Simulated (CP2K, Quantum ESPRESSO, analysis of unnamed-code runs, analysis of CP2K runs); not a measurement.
# Ag_Cl in AgCl (Fm-3m): how far do the levels depend on the basis and the functional? (CP2K), part 2 of 2

Question: at which Fermi levels does Ag_Cl in AgCl (Fm-3m) change its charge, and how much of the answer depends on the basis and the functional? The model is a cell of 64 host atoms with 1 Cl taken out and 1 Ag put in.

CP2K 2026.2; CP2K Gaussian and plane waves DFT, PBEsol, SR-DZVP basis, GTH potentials; charged supercells in a uniform background, point-charge correction with alignment at far sites; energies and band edges count from a defect-free reference that was run again at each level.

So far. Step 2 (Band edges): The gap at this level is 0.65 eV.

## 3. Relaxing each charge state (continued)

Level of this step: CP2K Gaussian and plane waves DFT, PBEsol, SR-DZVP basis, GTH potentials; relaxation of all atoms of a defect supercell (CP2K).

The states that were run, at the zone centre alone, on 1 thread of Arm Neoverse V1, shared host:

```
charge  moment (μB)        outcome  structures computed  largest displacement of a host atom from its site (Å)  lowest empty less highest filled level (eV)
     0            0      converged                    4                                                   0.09                                         1.31
    +2            0      converged                   16                                                   0.31                                         0.36
    +1            1  not converged                    -                                                      -                                            -
```

Against the host's sites the lattice moves most at charge +2 (0.31 Å); the smallest move among the states is 0.09 Å.

## 4. Corrections and levels

A charged cell interacts with its images and the background. The point-charge term, screened by the static dielectric constant, takes that out, and the potential far from the defect is aligned with the host's. Chemical potentials: Ag (fcc) and Cl (Cl2 molecule), run alike.

By state, in eV; the first energy still holds the atoms taken out or put in:

```
charge  moment (μB)  energy over the host, electrons at the valence top  point-charge term  potential shift at far sites  its spread  correction
     0            0                                            -598.076              0.000                             -           -       0.000
    +2            0                                            -598.580              0.584                        -0.173       0.096       0.237
```

Potentials at atomic sites for charge +2, some of the atoms; distances and the model charge refer to the site on which the defect was built:

```
atom  distance from that site (Å)  potential less the host's (eV)  point-charge model (eV)
Ag28                        2.742                          -0.461                   -0.277
Cl30                        3.659                          -0.105                   -0.085
Cl29                        3.798                          -0.006                   -0.065
 Ag2                        4.803                           0.119                    0.041
Ag42                        4.837                           0.112                    0.044
Ag20                        6.145                           0.104                    0.072
Ag59                        6.174                          -0.026                    0.073
Cl37                        6.640                          -0.091                    0.102
Cl13                        6.841                          -0.071                    0.113
Cl47                        7.730                          -0.114                    0.120
Ag36                        8.309                          -0.037                    0.143
```

Over the charge states the far sites scatter by a standard deviation of up to 0.10 eV about the model once its mean shift is taken off, which is the uncertainty of the alignment.

Limit set by the element alone; other compounds of these elements are not counted. Chemical potentials from the elements' reference states: Ag 0.00 eV, Cl -0.94 eV. Formation energies (Ag-rich), with the Fermi level at the valence top and at the conduction bottom (gap 0.65 eV):

| charge | at valence top (eV) | at conduction bottom (eV) | correction included (eV) |
| --- | --- | --- | --- |
| +2 | 0.49 | 1.79 | 0.24 |
| 0 | 0.76 | 0.76 | 0.00 |

```tsv
Fermi level (eV)	lowest formation energy (eV)
0.00	0.49
0.06	0.61
0.12	0.73
0.18	0.76
0.24	0.76
0.29	0.76
0.35	0.76
0.41	0.76
0.47	0.76
0.53	0.76
0.59	0.76
0.65	0.76
```

Limit set by the element alone; other compounds of these elements are not counted. Chemical potentials from the elements' reference states: Cl 0.00 eV, Ag -0.94 eV. Formation energy by charge state (Cl-rich; gap 0.65 eV):

| charge | at valence top (eV) | at conduction bottom (eV) | correction included (eV) |
| --- | --- | --- | --- |
| +2 | 2.37 | 3.67 | 0.24 |
| 0 | 2.64 | 2.64 | 0.00 |

```
Fermi level (eV)  lowest formation energy (eV)
            0.00                          2.37
            0.06                          2.49
            0.12                          2.61
            0.18                          2.64
            0.24                          2.64
            0.29                          2.64
            0.35                          2.64
            0.41                          2.64
            0.47                          2.64
            0.53                          2.64
            0.59                          2.64
            0.65                          2.64
```

So at this level: (+2/0) at 0.13 eV (0.25 without the correction), in a gap of 0.65 eV. Charge +1 was not obtained, so a level that spans it is only the mean of those that it hides. At the zone centre alone a defect band is sampled at one point, which in cells of this size can move these levels by tenths of an eV or more.

## 5. CP2K, HSE06, UZH-DZVP, ADMM, Γ

PBEsol makes the gap too small and spreads bound carriers. HSE06 mixes in exact exchange, which the auxiliary density matrix method (ADMM) makes affordable here, with the basis and potentials made for hybrids (UZH-DZVP); a short PBE run supplies the starting orbitals and screens the integrals. The structures are kept, so only the electrons respond.

Contents of defect.inp:

```
&GLOBAL
  PROJECT defect
  RUN_TYPE ENERGY
  PRINT_LEVEL LOW
&END GLOBAL
&FORCE_EVAL
  METHOD QS
  &DFT
    BASIS_SET_FILE_NAME BASIS_MOLOPT_UZH
    BASIS_SET_FILE_NAME BASIS_ADMM_UZH
    POTENTIAL_FILE_NAME POTENTIAL_UZH
    CHARGE 2
    &AUXILIARY_DENSITY_MATRIX_METHOD
      ADMM_TYPE ADMM2
      EXCH_CORRECTION_FUNC PBEX
    &END AUXILIARY_DENSITY_MATRIX_METHOD
    WFN_RESTART_FILE_NAME start-RESTART.wfn
    &MGRID
      CUTOFF 500
      REL_CUTOFF 45
      NGRIDS 5
    &END MGRID
    &QS
      METHOD GPW
      MIN_PAIR_LIST_RADIUS -1
      EPS_DEFAULT 1.0E-10
    &END QS
    &SCF
      SCF_GUESS RESTART
      EPS_SCF 1.0E-6
      MAX_SCF 16
      &OT ON
        MINIMIZER DIIS
        PRECONDITIONER FULL_SINGLE_INVERSE
        ENERGY_GAP 0.001
      &END OT
      &OUTER_SCF ON
        EPS_SCF 1.0E-6
        MAX_SCF 12
      &END OUTER_SCF
    &END SCF
    &XC
      &XC_FUNCTIONAL
        &HYB_GGA_XC_HSE06
        &END HYB_GGA_XC_HSE06
      &END XC_FUNCTIONAL
      &HF
        FRACTION 0.25
        &SCREENING
          EPS_SCHWARZ 1.0E-6
          SCREEN_ON_INITIAL_P T
        &END SCREENING
        &MEMORY
          MAX_MEMORY 1265
        &END MEMORY
        &INTERACTION_POTENTIAL
          POTENTIAL_TYPE SHORTRANGE
          OMEGA 0.11
        &END INTERACTION_POTENTIAL
      &END HF
    &END XC
    &PRINT
      &MULLIKEN ON
        &EACH
          QS_SCF 0
          GEO_OPT 0
          CELL_OPT 0
          MD 0
        &END EACH
        ADD_LAST NUMERIC
      &END MULLIKEN
      &MO_CUBES ON
        NHOMO 8
        NLUMO 5
        WRITE_CUBE F
        &EACH
          QS_SCF 0
          GEO_OPT 0
          CELL_OPT 0
          MD 0
        &END EACH
        ADD_LAST NUMERIC
      &END MO_CUBES
      &E_DENSITY_CUBE ON
        STRIDE 2 2 2
        &EACH
          QS_SCF 0
          GEO_OPT 0
          CELL_OPT 0
          MD 0
        &END EACH
        ADD_LAST NUMERIC
      &END E_DENSITY_CUBE
      &V_HARTREE_CUBE ON
        STRIDE 2 2 2
        &EACH
          QS_SCF 0
          GEO_OPT 0
          CELL_OPT 0
          MD 0
        &END EACH
        ADD_LAST NUMERIC
      &END V_HARTREE_CUBE
    &END PRINT
  &END DFT
  &SUBSYS
    &CELL
      A 11.0906520000 0.0000000000 0.0000000000
      B 0.0000000000 11.0906520000 0.0000000000
      C 0.0000000000 0.0000000000 11.0906520000
      PERIODIC XYZ
    &END CELL
    &COORD
      Ag  0.0275860000 0.0252990000 -0.0002390000
      Ag  -0.0139010000 2.7852800000 2.7758700000
[... 16 atom lines left out ...]
      Ag  2.7927430000 5.5716070000 2.7410850000
[... 5 atom lines left out ...]
      Ag  -0.0010980000 5.5382030000 5.5355710000
[... 1 atom line left out ...]
      Ag  2.7804750000 5.5620080000 8.3290190000
      Ag  2.7883540000 8.3030120000 5.5457930000
[... 2 atom lines left out ...]
      Ag  2.7851420000 5.5086170000 5.5367350000
[... 25 atom lines left out ...]
      Ag  5.5745100000 5.5385810000 5.5299550000
[... 6 atom lines left out ...]
      Cl  8.3114540000 8.1393600000 8.0665810000
    &END COORD
    &KIND Ag
      BASIS_SET DZVP-MOLOPT-PBE0-GTH-q11
      POTENTIAL GTH-PBE0-q11
      BASIS_SET AUX_FIT admm-dz-q11
    &END KIND
    &KIND Cl
      BASIS_SET DZVP-MOLOPT-PBE0-GTH-q7
      POTENTIAL GTH-PBE0-q7
      BASIS_SET AUX_FIT admm-dz-q7
    &END KIND
    &PRINT
      &ATOMIC_COORDINATES ON
      &END ATOMIC_COORDINATES
      &CELL ON
      &END CELL
    &END PRINT
  &END SUBSYS
  &PRINT
    &FORCES ON
    &END FORCES
  &END PRINT
&END FORCE_EVAL
```

Contents of start.inp:

```
&GLOBAL
  PROJECT start
  RUN_TYPE ENERGY
  PRINT_LEVEL LOW
&END GLOBAL
&FORCE_EVAL
  METHOD QS
  &DFT
    BASIS_SET_FILE_NAME BASIS_MOLOPT_UZH
    BASIS_SET_FILE_NAME BASIS_ADMM_UZH
    POTENTIAL_FILE_NAME POTENTIAL_UZH
    CHARGE 2
    &MGRID
      CUTOFF 500
      REL_CUTOFF 45
      NGRIDS 5
    &END MGRID
    &QS
      METHOD GPW
      EPS_DEFAULT 1.0E-10
    &END QS
    &SCF
      SCF_GUESS ATOMIC
      EPS_SCF 1.0E-4
      MAX_SCF 16
      &OT ON
        MINIMIZER DIIS
        PRECONDITIONER FULL_ALL
        ENERGY_GAP 0.001
      &END OT
      &OUTER_SCF ON
        EPS_SCF 1.0E-4
        MAX_SCF 12
      &END OUTER_SCF
    &END SCF
    &XC
      &XC_FUNCTIONAL PBE
      &END XC_FUNCTIONAL
    &END XC
    &PRINT
      &MULLIKEN ON
        &EACH
          QS_SCF 0
          GEO_OPT 0
          CELL_OPT 0
          MD 0
        &END EACH
        ADD_LAST NUMERIC
      &END MULLIKEN
      &MO_CUBES ON
        NHOMO 8
        NLUMO 5
        WRITE_CUBE F
        &EACH
          QS_SCF 0
          GEO_OPT 0
          CELL_OPT 0
          MD 0
        &END EACH
        ADD_LAST NUMERIC
      &END MO_CUBES
    &END PRINT
  &END DFT
  &SUBSYS
    &CELL
      A 11.0906520000 0.0000000000 0.0000000000
      B 0.0000000000 11.0906520000 0.0000000000
      C 0.0000000000 0.0000000000 11.0906520000
      PERIODIC XYZ
    &END CELL
    &COORD
      Ag  0.0275860000 0.0252990000 -0.0002390000
      Ag  -0.0139010000 2.7852800000 2.7758700000
[... 16 atom lines left out ...]
      Ag  2.7927430000 5.5716070000 2.7410850000
[... 5 atom lines left out ...]
      Ag  -0.0010980000 5.5382030000 5.5355710000
[... 1 atom line left out ...]
      Ag  2.7804750000 5.5620080000 8.3290190000
      Ag  2.7883540000 8.3030120000 5.5457930000
[... 2 atom lines left out ...]
      Ag  2.7851420000 5.5086170000 5.5367350000
[... 25 atom lines left out ...]
      Ag  5.5745100000 5.5385810000 5.5299550000
[... 6 atom lines left out ...]
      Cl  8.3114540000 8.1393600000 8.0665810000
    &END COORD
    &KIND Ag
      BASIS_SET DZVP-MOLOPT-PBE0-GTH-q11
      POTENTIAL GTH-PBE0-q11
    &END KIND
    &KIND Cl
      BASIS_SET DZVP-MOLOPT-PBE0-GTH-q7
      POTENTIAL GTH-PBE0-q7
    &END KIND
    &PRINT
      &ATOMIC_COORDINATES ON
      &END ATOMIC_COORDINATES
      &CELL ON
      &END CELL
    &END PRINT
  &END SUBSYS
  &PRINT
    &FORCES ON
    &END FORCES
  &END PRINT
&END FORCE_EVAL
```

On the command line:

```
> OMP_NUM_THREADS=1 cp2k.psmp -i start.inp -o start.out
> OMP_NUM_THREADS=1 cp2k.psmp -i defect.inp -o defect.out
```

Numbers of over 12 decimals in the logs are rounded to 6 here.

Log:

```text
CP2K| version string:                                       CP2K version 2026.2
 CP2K| Input file name                                                defect.inp

[...]
GLOBAL| Basis set file name                                    BASIS_MOLOPT_UZH
 GLOBAL| Potential file name                                       POTENTIAL_UZH
[...]
GLOBAL| Project name                                                     defect
 GLOBAL| Run type                                                         ENERGY
[...]
GLOBAL| Total number of message passing processes                             1
 GLOBAL| Number of threads for this process                                    1
[...]
CELL| Volume [angstrom^3]:                                          1364.178608
 CELL| Vector a [angstrom]:      11.091     0.000     0.000   |a| =    11.090652
 CELL| Vector b [angstrom]:       0.000    11.091     0.000   |b| =    11.090652
 CELL| Vector c [angstrom]:       0.000     0.000    11.091   |c| =    11.090652
 CELL| Angle (b,c), alpha [degree]:                                    90.000000
 CELL| Angle (a,c), beta  [degree]:                                    90.000000
 CELL| Angle (a,b), gamma [degree]:                                    90.000000
 CELL| Numerically orthorhombic:                                             YES
 CELL| Periodicity                                                           XYZ

[...]
TOTAL NUMBERS AND MAXIMUM NUMBERS

  Total number of            - Atomic kinds:                                   2
                             - Atoms:                                         64
                             - Shell sets:                                    64
[...]
Hartree-Fock Exchange energy:                               -47.588496

  Total energy:                                             -1705.189228

  outer SCF iter =    1 RMS gradient =   0.92E-06 energy =      -1705.1892283495
  outer SCF loop converged in   1 iterations or   13 steps

 The electron density is written in Cube    file format to the file:

 defect-ELECTRON_DENSITY-1_0.cube

 !-----------------------------------------------------------------------------!
                     Mulliken Population Analysis

 #  Atom  Element  Kind  Atomic population                           Net charge
       1     Ag       1         10.525509                              0.474491
       2     Ag       1         10.472589                              0.527411
       3     Ag       1         10.511655                              0.488345
[...]
63     Cl       2          7.457055                             -0.457055
      64     Cl       2          7.451190                             -0.451190
 # Total charge                            578.000000                  2.000000

 !-----------------------------------------------------------------------------!

  Eigenvalues of the occupied subspace spin            1
 ---------------------------------------------
      -0.50739556     -0.50017772     -0.49972570     -0.49873544
      -0.49736897     -0.49695195     -0.49662494     -0.49482409
      -0.49356020     -0.49337967     -0.49237178     -0.49211542
[...]
0.09760195      0.09799848      0.09886909      0.09933645
       0.09996332
 Fermi Energy [eV] :    2.720140

  Using OT eigensolver for additional unoccupied orbitals spin            1
  Lowest Eigenvalues of the unoccupied subspace spin            1
 -----------------------------------------------------
 OT| Eigensolver reached convergence in 71 iterations
       0.14368227      0.19989393      0.24112608      0.24209204
       0.24326258

 HOMO - LUMO gap [eV] :    1.189653

 ENERGY| Total FORCE_EVAL ( QS ) energy [hartree]          -1705.189228
```

By state, in eV; the first energy still holds the atoms taken out or put in:

```
charge  moment (μB)  energy over the host, electrons at the valence top  point-charge term  potential shift at far sites  its spread  correction
     0            0                                            -611.806              0.000                             -           -       0.000
    +2            0                                            -613.702              0.584                        -0.089       0.068       0.406
```

Against the first level the gap goes from 0.65 to 2.21 eV, and the level that moves most, (+2/0), from 0.13 to 0.74 eV; counted from the conduction bottom it moves by 0.95 eV, so it follows the valence band more closely, by this count alone (no common zero is set between the two levels of method).

## 6. Side by side

Gap and levels in eV, each above its own valence top:

| level of method | gap | (+2/0) | runs |
| --- | --- | --- | --- |
| CP2K, PBEsol, SR-DZVP, Γ | 0.65 | 0.13 | relaxations |
| CP2K, HSE06, UZH-DZVP, ADMM, Γ | 2.21 | 0.74 | single points |

## 7. What came out

```json
{
 "gap of the host (CP2K, PBEsol)": "0.65 eV",
 "gap with HSE06": "2.21 eV",
 "level (plus 2/0), CP2K, PBEsol, SR-DZVP, Γ": "0.13 eV above the valence top",
 "level (plus 2/0), CP2K, HSE06, UZH-DZVP, ADMM, Γ": "0.74 eV above the valence top"
}
```

In words: At the level trusted most (CP2K, HSE06, UZH-DZVP, ADMM, Γ) the charge changes at 0.74 eV (+2/0) above the valence top, in a gap of 2.21 eV. Charge +1 was not obtained at that level, so a level that spans it is only the mean of the two that it hides, and no sign that this charge is unstable. HSE06, with its own basis and potentials, opens the gap by 1.56 eV, and the levels move by 0.61 eV against the valence top; a relaxation under the hybrid, not done here, would move them further. CP2K warns that the screened exchange reaches further than half the cell and that total energies may suffer; neither this nor the small auxiliary basis was tested against a larger cell or plane waves, so the hybrid's gap and levels are rough. Not obtained: charge +1 with moment 1 μB (not converged). Only the charges 0 and +2 were placed; others may be stable too. What this leaves open: sampling at the zone centre alone can move energies of charged and open-shell states by tenths of an eV or more in cells of this size; where a gas molecule sets a chemical potential or the host's formation energy, its binding is uncorrected; spin–orbit coupling, which can matter with heavy atoms, is left out.

[Logs are printed without paths, hosts, clocks, repeated set-up lines and the standing remarks that a program may print on its own settings, such as how far it seeks lower states.]

[Hosts, paths, dates, database ids (printed as entryN), source tags and the programs' standing remarks are cut or masked in the printed files.]

[For some hosts the program warned that the k-mesh of the response run may be too coarse for force constants and the static dielectric constant; such warnings are not shown here.]

[Charge tables in the logs are Mulliken or Hirshfeld populations, whose sizes and signs can differ; where basis functions stand at a vacancy, SIESTA counts their charge against the missing atom's valence.]

[In relaxation paths of CP2K, step 0 can be the structure after the first move, since the trajectory file begins there, and the last row can be the final structure solved once more.]

[This study's Quantum ESPRESSO runs used version 7.5.]
